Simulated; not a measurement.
## Charge state 0 of Al_Sn-Sb_O in SnO2 (P4_2/mnm)

Aim: the structure, spin and electronic states of Al_Sn-Sb_O in SnO2 (P4_2/mnm) with charge 0. The model is a cell of 72 host atoms with 1 Sn and 1 O taken out and 1 Al and 1 Sb put in.

Main program and level: unnamed code; plane-wave PAW DFT, r2SCAN; relaxation and single points of a defect supercell.

## (1) The structure

The cell holds 72 atoms: 23 Sn, 47 O, 1 Sb and 1 Al. Its edges and angles: a = 9.516 Å, b = 9.516 Å, c = 9.602 Å, α = 90.0°, β = 90.0°, γ = 90.0°. It derives from SnO2 (space group P4_2/mnm). Nearest the centre at fractional (0.424, 0.424, 0.667): Sb18 at 1.03 Å, Al68 at 1.03 Å, O45 at 2.31 Å, O28 at 2.31 Å, O51 at 2.31 Å, O34 at 2.31 Å, Sn7 at 2.83 Å, Sn13 at 2.83 Å.

Screening for the image-charge correction: ε∞ = (4.60, 4.60, 4.91), ε0 = (13.48, 13.48, 10.42), from a response run on this crystal (DFPT, PBEsol) at that run's own cell.

The cell's shortest repeat is 9.5 Å.

## (2) Relaxing the atoms, r2SCAN

Each atom starts 0.05 Å or so off its site in a random direction: a symmetric start keeps its symmetry, and would miss off-centre moves and Jahn–Teller distortions. Forces are taken at one point at (¼, ¼, ¼).

q0.relax/input.yaml reads:

```yaml
crystal:
  lattice:
    - [9.51550307, 0.0, 0.0]
    - [0.0, 9.51550307, 0.0]
    - [0.0, 0.0, 9.60204439]
  atoms:
    - { symbol: Sn, position: [0.25, 0.25, 0.16666667] }
    - { symbol: Sn, position: [0.0, 0.0, 0.0] }
    - { symbol: O, position: [0.09702862, 0.40297138, 0.16666667] }
    - { symbol: O, position: [0.40297138, 0.09702862, 0.16666667] }
    - { symbol: O, position: [0.15297138, 0.15297138, 0.0] }
    - { symbol: O, position: [0.34702862, 0.34702862, 0.0] }
    - { symbol: Sn, position: [0.25, 0.25, 0.5] }
    - { symbol: Sn, position: [0.0, 0.0, 0.33333333] }
    - { symbol: O, position: [0.09702862, 0.40297138, 0.5] }
    - { symbol: O, position: [0.40297138, 0.09702862, 0.5] }
    - { symbol: O, position: [0.15297138, 0.15297138, 0.33333333] }
    - { symbol: O, position: [0.34702862, 0.34702862, 0.33333333] }
    - { symbol: Sn, position: [0.25, 0.25, 0.83333333] }
    - { symbol: Sn, position: [0.0, 0.0, 0.66666667] }
    - { symbol: O, position: [0.09702862, 0.40297138, 0.83333333] }
    - { symbol: O, position: [0.40297138, 0.09702862, 0.83333333] }
    - { symbol: O, position: [0.15297138, 0.15297138, 0.66666667] }
    - { symbol: Sb, position: [0.34702862, 0.34702862, 0.66666667] }
    - { symbol: Sn, position: [0.25, 0.75, 0.16666667] }
    - { symbol: Sn, position: [0.0, 0.5, 0.0] }
    - { symbol: O, position: [0.09702862, 0.90297138, 0.16666667] }
    - { symbol: O, position: [0.40297138, 0.59702862, 0.16666667] }
    - { symbol: O, position: [0.15297138, 0.65297138, 0.0] }
    - { symbol: O, position: [0.34702862, 0.84702862, 0.0] }
    - { symbol: Sn, position: [0.25, 0.75, 0.5] }
    - { symbol: Sn, position: [0.0, 0.5, 0.33333333] }
    - { symbol: O, position: [0.09702862, 0.90297138, 0.5] }
    - { symbol: O, position: [0.40297138, 0.59702862, 0.5] }
    - { symbol: O, position: [0.15297138, 0.65297138, 0.33333333] }
    - { symbol: O, position: [0.34702862, 0.84702862, 0.33333333] }
    - { symbol: Sn, position: [0.25, 0.75, 0.83333333] }
    - { symbol: Sn, position: [0.0, 0.5, 0.66666667] }
    - { symbol: O, position: [0.09702862, 0.90297138, 0.83333333] }
    - { symbol: O, position: [0.40297138, 0.59702862, 0.83333333] }
    - { symbol: O, position: [0.15297138, 0.65297138, 0.66666667] }
    - { symbol: O, position: [0.34702862, 0.84702862, 0.66666667] }
    - { symbol: Sn, position: [0.75, 0.25, 0.16666667] }
    - { symbol: Sn, position: [0.5, 0.0, 0.0] }
    - { symbol: O, position: [0.59702862, 0.40297138, 0.16666667] }
    - { symbol: O, position: [0.90297138, 0.09702862, 0.16666667] }
    - { symbol: O, position: [0.65297138, 0.15297138, 0.0] }
    - { symbol: O, position: [0.84702862, 0.34702862, 0.0] }
    - { symbol: Sn, position: [0.75, 0.25, 0.5] }
    - { symbol: Sn, position: [0.5, 0.0, 0.33333333] }
    - { symbol: O, position: [0.59702862, 0.40297138, 0.5] }
    - { symbol: O, position: [0.90297138, 0.09702862, 0.5] }
    - { symbol: O, position: [0.65297138, 0.15297138, 0.33333333] }
    - { symbol: O, position: [0.84702862, 0.34702862, 0.33333333] }
    - { symbol: Sn, position: [0.75, 0.25, 0.83333333] }
    - { symbol: Sn, position: [0.5, 0.0, 0.66666667] }
    - { symbol: O, position: [0.59702862, 0.40297138, 0.83333333] }
    - { symbol: O, position: [0.90297138, 0.09702862, 0.83333333] }
    - { symbol: O, position: [0.65297138, 0.15297138, 0.66666667] }
    - { symbol: O, position: [0.84702862, 0.34702862, 0.66666667] }
    - { symbol: Sn, position: [0.75, 0.75, 0.16666667] }
    - { symbol: Sn, position: [0.5, 0.5, 0.0] }
    - { symbol: O, position: [0.59702862, 0.90297138, 0.16666667] }
    - { symbol: O, position: [0.90297138, 0.59702862, 0.16666667] }
    - { symbol: O, position: [0.65297138, 0.65297138, 0.0] }
    - { symbol: O, position: [0.84702862, 0.84702862, 0.0] }
    - { symbol: Sn, position: [0.75, 0.75, 0.5] }
    - { symbol: Sn, position: [0.5, 0.5, 0.33333333] }
    - { symbol: O, position: [0.59702862, 0.90297138, 0.5] }
    - { symbol: O, position: [0.90297138, 0.59702862, 0.5] }
    - { symbol: O, position: [0.65297138, 0.65297138, 0.33333333] }
    - { symbol: O, position: [0.84702862, 0.84702862, 0.33333333] }
    - { symbol: Sn, position: [0.75, 0.75, 0.83333333] }
    - { symbol: Al, position: [0.5, 0.5, 0.66666667] }
    - { symbol: O, position: [0.59702862, 0.90297138, 0.83333333] }
    - { symbol: O, position: [0.90297138, 0.59702862, 0.83333333] }
    - { symbol: O, position: [0.65297138, 0.65297138, 0.66666667] }
    - { symbol: O, position: [0.84702862, 0.84702862, 0.66666667] }
  host:
    repeats: [2, 2, 3]
    atoms:
      - { symbol: Sn, position: [0.5, 0.5, 0.5] }
      - { symbol: Sn, position: [0.0, 0.0, 0.0] }
      - { symbol: O, position: [0.19405723, 0.80594277, 0.5] }
      - { symbol: O, position: [0.80594277, 0.19405723, 0.5] }
      - { symbol: O, position: [0.30594277, 0.30594277, 0.0] }
      - { symbol: O, position: [0.69405723, 0.69405723, 0.0] }
basis:
  ecutwfc: 500
  xc_grid: 2
hamiltonian:
  xc: r2scan
  pseudopotentials: { kind: paw, paw: { folder: soft_1 } }
kpoints:
  mp_grid: { grid: [1, 1, 1], shift: [0.25, 0.25, 0.25] }
scf:
  occupations: { method: fixed }
  max_iter: 60
output:
  forces: true
  charged_corrections:
    epsilon: [4.6, 4.6, 4.91]
    static_epsilon: [13.48, 13.48, 10.42]
    defect_position: [0.423514, 0.423514, 0.666667]
relax:
  f_tol: 0.02
  max_steps: 80
  random_displacement: { amplitude: 0.05, seed: 3917 }
checkpoint:
  write: "../q0.relax.run"
  compress: false
  write_wavefunctions: true
  write_every: 100000
```

Run with:

```console
dft run input.yaml --threads 8 --pin off --max-ram 15073MiB --backend cpu --events-out ev --progress --plain --runs-dir out
```

Numbers of over 12 decimals in the logs are rounded to 6 here.

The program printed:

```text
[... repeated set-up lines and file paths are left out, and long positions are rounded to six places ...]
Engine: dft, aarch64-unknown-linux-gnu
Pseudopotentials: kind: paw
Pseudopotential: Sn, paw, valence charge 14, recommended cutoff 500 eV (meta_gga), soft_1/Sn.paw
Pseudopotential: O, paw, valence charge 6, recommended cutoff 500 eV (meta_gga), soft_1/O.paw
Pseudopotential: Sb, paw, valence charge 15, recommended cutoff 500 eV (meta_gga), soft_1/Sb.paw
Pseudopotential: Al, paw, valence charge 3, recommended cutoff 500 eV (meta_gga), soft_1/Al.paw
Functional definition: r2SCAN
  parameter k0 = 0.174
  parameter k1 = 0.065
  parameter a1 = 4.9479
  exchange = r2scan_x(k0 = k0, k1 = k1, a1 = a1)
  correlation = r2scan_c
Crystal: 72 atoms, lattice volume = 869.415 Å³
Basis set: ecut = 500 eV, 22119 PW (Γ), exchange–correlation on 144×144×144 points (8 copies of the dense FFT grid, shifted against one another)
Bands: 383, of which v1, the nominal top of the filled ones, is band 311 counted from 1 (310 counted from 0)
Symmetry: 1 space group operations
k-points: 1
Non-local potential: Sn, projectors of the file, l = 0: 2, l = 1: 2, l = 2: 2, l = 3: 1
Non-local potential: O, projectors of the file, l = 0: 2, l = 1: 2, l = 2: 1
Non-local potential: Sb, projectors of the file, l = 0: 2, l = 1: 2, l = 2: 2, l = 3: 1
Non-local potential: Al, projectors of the file, l = 0: 2, l = 1: 2, l = 2: 1
PAW form: soft (Blöchl's): semilocal exchange-correlation on the pseudo side does not see the compensation charge
PAW frozen core: Sn, regenerated for the run's functional (the file was generated under x = pbe(κ = 0.804, μ = 0.219515), c = pbe(β = 0.066725))
PAW frozen core: O, regenerated for the run's functional (the file was generated under x = pbe(κ = 0.804, μ = 0.219515), c = pbe(β = 0.066725))
PAW frozen core: Sb, regenerated for the run's functional (the file was generated under x = pbe(κ = 0.804, μ = 0.219515), c = pbe(β = 0.066725))
PAW frozen core: Al, regenerated for the run's functional (the file was generated under x = pbe(κ = 0.804, μ = 0.219515), c = pbe(β = 0.066725))
PAW one-centre angular grid: Sn, 590 points (default); XC on 160 Gauss nodes
PAW one-centre angular grid: O, 302 points (default); XC on 160 Gauss nodes
PAW one-centre angular grid: Sb, 590 points (default); XC on 160 Gauss nodes
PAW one-centre angular grid: Al, 302 points (default); XC on 160 Gauss nodes
Initial density: superposition of atomic densities (chi_scale 0.1, normalization cell, long waves kept (reshape's long-wave potential 0.57 eV rms))
Initial wavefunctions: pseudopotential atomic-orbital guess
Functional: x = r2scan, c = r2scan; τ floored in thin density (d = 2e-4 eV/Å³)
SCF iter   1: F=—  HF=-172652.035709 eV  |F-HF|=—  |Δ(HF+E_count)|=         —  Δρ=8.19e-2  dr2=7.34e1  dr2_τ=5.70e0  ethr=3.10e-3  ⟨swp⟩=4.0  Hψ=1618  notcnv=0  defer=69
preconditioner: auto → Resta (q_TF=auto, 2.580 Å⁻¹)  ε∞=3.2  [insulator: Δε(μ)=0.218 eV  Ē_g=20.789 eV  n_scr=250 (ndim 8)  ℏωp=31.2 eV  f_vac=0.000  ε∞_Penn≈3.2]
SCF iter   2: F=—  HF=-172645.499872 eV  |F-HF|=—  |Δ(HF+E_count)|=    6.54e0  Δρ=4.53e-2  dr2=1.29e1  dr2_τ=9.65e-1  ethr=3.10e-3  ⟨swp⟩=3.0  Hψ=733  notcnv=0  defer=70
SCF iter   3: F=—  HF=-172645.656325 eV  |F-HF|=—  |Δ(HF+E_count)|=   1.56e-1  Δρ=2.27e-2  dr2=2.60e0  dr2_τ=2.56e-1  ethr=2.07e-3  ⟨swp⟩=2.0  Hψ=563  notcnv=0  defer=70
SCF iter   4: F=—  HF=-172645.931553 eV  |F-HF|=—  |Δ(HF+E_count)|=   2.75e-1  Δρ=6.52e-3  dr2=3.17e-1  dr2_τ=4.17e-2  ethr=4.17e-4  ⟨swp⟩=3.0  Hψ=625  notcnv=0  defer=70
SCF iter   5: F=—  HF=-172645.948873 eV  |F-HF|=—  |Δ(HF+E_count)|=   1.73e-2  Δρ=2.18e-3  dr2=3.59e-2  dr2_τ=3.62e-3  ethr=5.09e-5  ⟨swp⟩=3.0  Hψ=630  notcnv=0  defer=70
SCF iter   6: F=—  HF=-172645.949904 eV  |F-HF|=—  |Δ(HF+E_count)|=   1.03e-3  Δρ=1.15e-3  dr2=1.00e-2  dr2_τ=1.12e-3  ethr=5.77e-6  ⟨swp⟩=2.0  Hψ=589  notcnv=0  defer=70
SCF iter   7: F=—  HF=-172645.949278 eV  |F-HF|=—  |Δ(HF+E_count)|=   6.26e-4  Δρ=3.44e-4  dr2=7.66e-4  dr2_τ=8.70e-5  ethr=1.61e-6  ⟨swp⟩=2.0  Hψ=490  notcnv=0  defer=70
SCF iter   8: F=—  HF=-172645.950469 eV  |F-HF|=—  |Δ(HF+E_count)|=   1.19e-3  Δρ=1.65e-4  dr2=1.90e-4  dr2_τ=2.26e-5  ethr=1.23e-7  ⟨swp⟩=2.0  Hψ=502  notcnv=0  defer=70
SCF iter   9: F=—  HF=-172645.950465 eV  |F-HF|=—  |Δ(HF+E_count)|=   4.29e-6  Δρ=4.22e-5  dr2=1.31e-5  dr2_τ=1.33e-6  ethr=3.05e-8  ⟨swp⟩=2.0  Hψ=495  notcnv=0  defer=70
SCF iter  10: F=-172645.950465 eV  HF=-172645.950468 eV  |F-HF|=2.22e-6  |Δ(HF+E_count)|=   2.90e-6  Δρ=2.23e-5  dr2=3.72e-6  dr2_τ=4.51e-7  ethr=1.61e-9  ⟨swp⟩=5.0  Hψ=1316  notcnv=0
SCF 1 converged in 10 iterations: F = -172645.950465 eV  dr2 = 3.72e-6
  greatest PAW one-centre occupation: 0.996 electrons in one spin orbital (limit 2), on the Sb atom at site 17 (counted from 0), in its partial waves of l = 2
relax step   1: F+E_penalty+E_count = -172645.95046529 eV  Δ(F+E_penalty+E_count) = +0.000e0 eV  max|allowed force component| = 1.799e1 eV/Å  Δτ_max = 0.0000 Å  (10 SCF iters, dr2 threshold 1.00e-5 eV, accepted)
[... the SCF cycles and remarks between the steps are left out from here to the last step ...]
relax step   2: F+E_penalty+E_count = -172654.76326419 eV  Δ(F+E_penalty+E_count) = -8.813e0 eV  max|allowed force component| = 8.791e0 eV/Å  Δτ_max = 0.1949 Å  (7 SCF iters, dr2 threshold 1.00e-4 eV, accepted)
relax step   3: F+E_penalty+E_count = -172657.38242984 eV  Δ(F+E_penalty+E_count) = -2.619e0 eV  max|allowed force component| = 6.454e0 eV/Å  Δτ_max = 0.2000 Å  (7 SCF iters, dr2 threshold 1.00e-4 eV, accepted)
relax step   4: F+E_penalty+E_count = -172659.35023674 eV  Δ(F+E_penalty+E_count) = -1.968e0 eV  max|allowed force component| = 2.260e0 eV/Å  Δτ_max = 0.1917 Å  (6 SCF iters, dr2 threshold 1.00e-4 eV, accepted)
relax step   5: F+E_penalty+E_count = -172659.73071459 eV  Δ(F+E_penalty+E_count) = -3.805e-1 eV  max|allowed force component| = 4.671e-1 eV/Å  Δτ_max = 0.1275 Å  (6 SCF iters, dr2 threshold 1.00e-4 eV, accepted)
relax step   6: F+E_penalty+E_count = -172659.84446837 eV  Δ(F+E_penalty+E_count) = -1.138e-1 eV  max|allowed force component| = 1.000e0 eV/Å  Δτ_max = 0.1697 Å  (7 SCF iters, dr2 threshold 1.36e-5 eV, accepted)
relax step   7: F+E_penalty+E_count = -172659.93809153 eV  Δ(F+E_penalty+E_count) = -9.362e-2 eV  max|allowed force component| = 1.149e0 eV/Å  Δτ_max = 0.1984 Å  (6 SCF iters, dr2 threshold 6.25e-5 eV, accepted)
[...]
relax step  17: F+E_penalty+E_count = -172661.14552122 eV  Δ(F+E_penalty+E_count) = -1.427e-2 eV  max|allowed force component| = 1.420e-1 eV/Å  Δτ_max = 0.0322 Å  (8 SCF iters, accepted)
relax step  18: F+E_penalty+E_count = -172661.15309085 eV  Δ(F+E_penalty+E_count) = -7.570e-3 eV  max|allowed force component| = 1.612e-1 eV/Å  Δτ_max = 0.0618 Å  (7 SCF iters, dr2 threshold 7.42e-6 eV, accepted)
relax step  19: F+E_penalty+E_count = -172661.15859698 eV  Δ(F+E_penalty+E_count) = -5.506e-3 eV  max|allowed force component| = 1.441e-1 eV/Å  Δτ_max = 0.0420 Å  (6 SCF iters, dr2 threshold 9.57e-6 eV, accepted)
relax step  20: F+E_penalty+E_count = -172661.15810418 eV  Δ(F+E_penalty+E_count) = +4.928e-4 eV  max|allowed force component| = 4.386e-1 eV/Å  Δτ_max = 0.1950 Å  (7 SCF iters, dr2 threshold 1.66e-5 eV, rejected (line search))
relax step  21: F+E_penalty+E_count = -172661.17217377 eV  Δ(F+E_penalty+E_count) = -1.358e-2 eV  max|allowed force component| = 9.460e-2 eV/Å  Δτ_max = 0.0975 Å  (9 SCF iters, accepted)
relax step  22: F+E_penalty+E_count = -172661.18235142 eV  Δ(F+E_penalty+E_count) = -1.018e-2 eV  max|allowed force component| = 8.724e-2 eV/Å  Δτ_max = 0.0985 Å  (7 SCF iters, dr2 threshold 3.85e-6 eV, accepted)
relax step  23: F+E_penalty+E_count = -172661.18181415 eV  Δ(F+E_penalty+E_count) = +5.373e-4 eV  max|allowed force component| = 1.547e-1 eV/Å  Δτ_max = 0.0340 Å  (6 SCF iters, dr2 threshold 3.28e-6 eV, rejected (line search))
relax step  24: F+E_penalty+E_count = -172661.18401421 eV  Δ(F+E_penalty+E_count) = -1.663e-3 eV  max|allowed force component| = 3.884e-2 eV/Å  Δτ_max = 0.0165 Å  (7 SCF iters, accepted)
relax step  25: F+E_penalty+E_count = -172661.18358011 eV  Δ(F+E_penalty+E_count) = +4.341e-4 eV  max|allowed force component| = 5.320e-2 eV/Å  Δτ_max = 0.0074 Å  (7 SCF iters, rejected (line search))
relax step  26: F+E_penalty+E_count = -172661.18457507 eV  Δ(F+E_penalty+E_count) = -5.609e-4 eV  max|allowed force component| = 1.350e-2 eV/Å  Δτ_max = 0.0036 Å  (7 SCF iters, accepted)
SCF iter   1: F=—  HF=-172661.181201 eV  |F-HF|=—  |Δ(HF+E_count)|=         —  Δρ=8.03e-4  dr2=2.88e-3  dr2_τ=4.27e-2  ethr=4.49e-6  ⟨swp⟩=5.0  Hψ=858  notcnv=0  defer=70
SCF iter   2: F=—  HF=-172661.183488 eV  |F-HF|=—  |Δ(HF+E_count)|=   2.29e-3  Δρ=3.95e-4  dr2=6.84e-4  dr2_τ=6.65e-5  ethr=4.62e-7  ⟨swp⟩=2.0  Hψ=728  notcnv=0  defer=70
SCF iter   3: F=—  HF=-172661.183478 eV  |F-HF|=—  |Δ(HF+E_count)|=   1.01e-5  Δρ=1.71e-4  dr2=1.71e-4  dr2_τ=2.07e-5  ethr=1.10e-7  ⟨swp⟩=2.0  Hψ=627  notcnv=0  defer=67
SCF iter   4: F=—  HF=-172661.183506 eV  |F-HF|=—  |Δ(HF+E_count)|=   2.80e-5  Δρ=4.87e-5  dr2=1.22e-5  dr2_τ=2.10e-6  ethr=2.74e-8  ⟨swp⟩=2.0  Hψ=627  notcnv=0  defer=67
SCF iter   5: F=—  HF=-172661.184584 eV  |F-HF|=—  |Δ(HF+E_count)|=   1.08e-3  Δρ=1.76e-5  dr2=1.50e-6  dr2_τ=1.64e-7  ethr=1.97e-9  ⟨swp⟩=2.0  Hψ=502  notcnv=0  defer=67
SCF iter   6: F=—  HF=-172661.184585 eV  |F-HF|=—  |Δ(HF+E_count)|=   1.21e-6  Δρ=9.49e-6  dr2=5.80e-7  dr2_τ=6.94e-8  ethr=2.42e-10  ⟨swp⟩=2.0  Hψ=627  notcnv=0  defer=67
SCF iter   7: F=-172661.184585 eV  HF=-172661.184585 eV  |F-HF|=1.85e-8  |Δ(HF+E_count)|=   4.53e-8  Δρ=2.39e-6  dr2=3.14e-8  dr2_τ=3.14e-9  ethr=1.61e-11  ⟨swp⟩=3.0  Hψ=1498  notcnv=0
SCF 27 converged in 7 iterations: F = -172661.184585 eV  dr2 = 3.14e-8
relax step  27: F+E_penalty+E_count = -172661.18458518 eV  Δ(F+E_penalty+E_count) = -1.011e-5 eV  max|allowed force component| = 1.870e-2 eV/Å  Δτ_max = 0.0242 Å  (7 SCF iters, accepted)
NSCF: frozen V_eff on 1 k-points
the band table was solved once a step of the walk had ended and its energy, with any forces and stress, was formed, with the checks that follow a solve (1651 applications of the Hamiltonian). They found nothing against the state; [...]
iter 1 solved again at ethr=5.07e-12 eV; its pass at ethr=3.10e-3 eV (dr2=3.15e-8 eV) is discarded
SCF iter   1: F=—  HF=-172661.184585 eV  |F-HF|=—  |Δ(HF+E_count)|=         —  Δρ=2.39e-6  dr2=3.15e-8  dr2_τ=3.15e-9  ethr=5.07e-12  ⟨swp⟩=1.0  Hψ=1065  notcnv=0
SCF iter   2: F=-172661.184585 eV  HF=-172661.184585 eV  |F-HF|=8.44e-9  |Δ(HF+E_count)|=   1.63e-8  Δρ=1.35e-6  dr2=1.02e-8  dr2_τ=8.60e-10  ethr=5.07e-12  ⟨swp⟩=3.0  Hψ=1009  notcnv=0
SCF 28 converged in 2 iterations: F = -172661.184585 eV  dr2 = 1.02e-8
NSCF: frozen V_eff on 1 k-points
the band table was solved once a step of the walk had ended and its energy, with any forces and stress, was formed, with the checks that follow a solve (1206 applications of the Hamiltonian). They found nothing against the state; [...]
SCF converged after 2 iterations
Free energy (F): -172661.184585 eV
Harris-Foulkes:  -172661.184585 eV  (|F-HF|=8.44e-9)
Internal energy: -172661.184585 eV  (E = F + TS)
E sigma→0 (E₀):  -172661.184585 eV
Fermi energy:    11.262084 eV
--- Per-component energies (eV) ---
  E_band       = -1886.909856
  E_kinetic    = 12130.121568
  E_local      = -38522.116194  (includes V_loc(G=0)·N_el)
  E_nonlocal   = 6181.802800
  E_hartree    = 17547.430532
  E_xc         = -6106.716382
  E_vxc        = -6867.632467  (∫ρ·V_xc dr)
  E_paw        = -113997.661699  (= ΣΔE_a)
  E_vpaw       = -10333.314359  (= ΣTr[D̂ρ^β])
  E_aug_tail   = 0.014854  (compensation charges beyond the density's cutoff)
  E_vtau       = 429.352383  (kinetic-family band-sum trace: ∫τ·v_τ [+ j·A + Jᵃ·Aᵃ] dr)
  E_ewald      = -49909.917168
  E_core_change = 15.857103  (= ΣΔE_core)
  E_smearing   = -0.000000  (= −TS)
  E_closure    = -0.000000  (closes the sum)
  Σ components = -172661.184585   (vs F -172661.184585, Δ=0.00e0)
--- Forces (eV/Å), atoms counted from 1 ---
  atom   1  Sn    -0.00421615     0.00061612     0.00231697
  atom   2  Sn     0.00156973     0.00035186    -0.00380087
  [... 4 atoms left out ...]
  atom   7  Sn    -0.00521735     0.00116320    -0.00568913
  [... 4 atoms left out ...]
  atom  12  O      0.00550731     0.00374131     0.00207151
  atom  13  Sn    -0.00936108     0.00195016     0.00538668
  [... 4 atoms left out ...]
  atom  18  Sb    -0.00943470     0.00987331    -0.00293155
  [... 9 atoms left out ...]
  atom  28  O      0.00271408    -0.00641254     0.00894533
  [... 5 atoms left out ...]
  atom  34  O      0.00322653    -0.00426786    -0.00703817
  [... 10 atoms left out ...]
  atom  45  O      0.00656086    -0.00472860    -0.00369125
  [... 5 atoms left out ...]
  atom  51  O      0.00276364    -0.00427753     0.00266448
  [... 16 atoms left out ...]
  atom  68  Al    -0.00445873    -0.00130616    -0.00130001
  [... 2 atoms left out ...]
  atom  71  O      0.00084144     0.00104795     0.00019175
  [... 1 atom left out ...]
  max |Σ_I F_I| component: 7.61e-4 eV/Å
--- Band table (eV) ---
  k-point 0: bands = ["-18.6644", "-18.6435", "-18.5789", "-18.4421", [... 375 left out ...] "20.8928", "20.9310", "21.0085", "21.0516"]
--- Relaxed structure (27 steps of the walk, 23 accepted, 0 SCFs on fresh bases) ---
  F+E_penalty+E_count = -172661.18458518 eV   max|allowed force component| = 1.870e-2 eV/Å
  atoms:
    - { symbol: Sn, position: [0.252221, 0.248961, 0.166321] }
    - { symbol: Sn, position: [-0.001708, -0.000241, 0.002246] }
    [... 4 atoms left out ...]
    - { symbol: Sn, position: [0.250655, 0.244151, 0.494581] }
    [... 4 atoms left out ...]
    - { symbol: O, position: [0.346317, 0.350667, 0.324632] }
    - { symbol: Sn, position: [0.253159, 0.240979, 0.838051] }
    [... 4 atoms left out ...]
    - { symbol: Sb, position: [0.434559, 0.382744, 0.666831] }
    [... 9 atoms left out ...]
    - { symbol: O, position: [0.410939, 0.625212, 0.487067] }
    [... 5 atoms left out ...]
    - { symbol: O, position: [0.408889, 0.621698, 0.844296] }
    [... 10 atoms left out ...]
    - { symbol: O, position: [0.589504, 0.387158, 0.499590] }
    [... 5 atoms left out ...]
    - { symbol: O, position: [0.592895, 0.391351, 0.834938] }
    [... 16 atoms left out ...]
    - { symbol: Al, position: [0.469011, 0.648579, 0.666001] }
    [... 2 atoms left out ...]
    - { symbol: O, position: [0.651584, 0.662175, 0.666829] }
    [... 1 atom left out ...]
```

Wall time 5.4 min (8 threads of Arm Neoverse V2, shared host); peak memory 2.9 GiB.

(Continued in part 2 of 2.)

[Logs are printed without paths, hosts, clocks, repeated set-up lines and the standing remarks that a program may print on its own settings, such as how far it seeks lower states.]

[Hosts, paths, dates, database ids (printed as entryN), source tags and the programs' standing remarks are cut or masked in the printed files.]

[A defect's name tells the site on which it was built; relaxed atoms can leave that site.]

[For some hosts the program warned that the k-mesh of the response run may be too coarse for force constants and the static dielectric constant; such warnings are not shown here.]
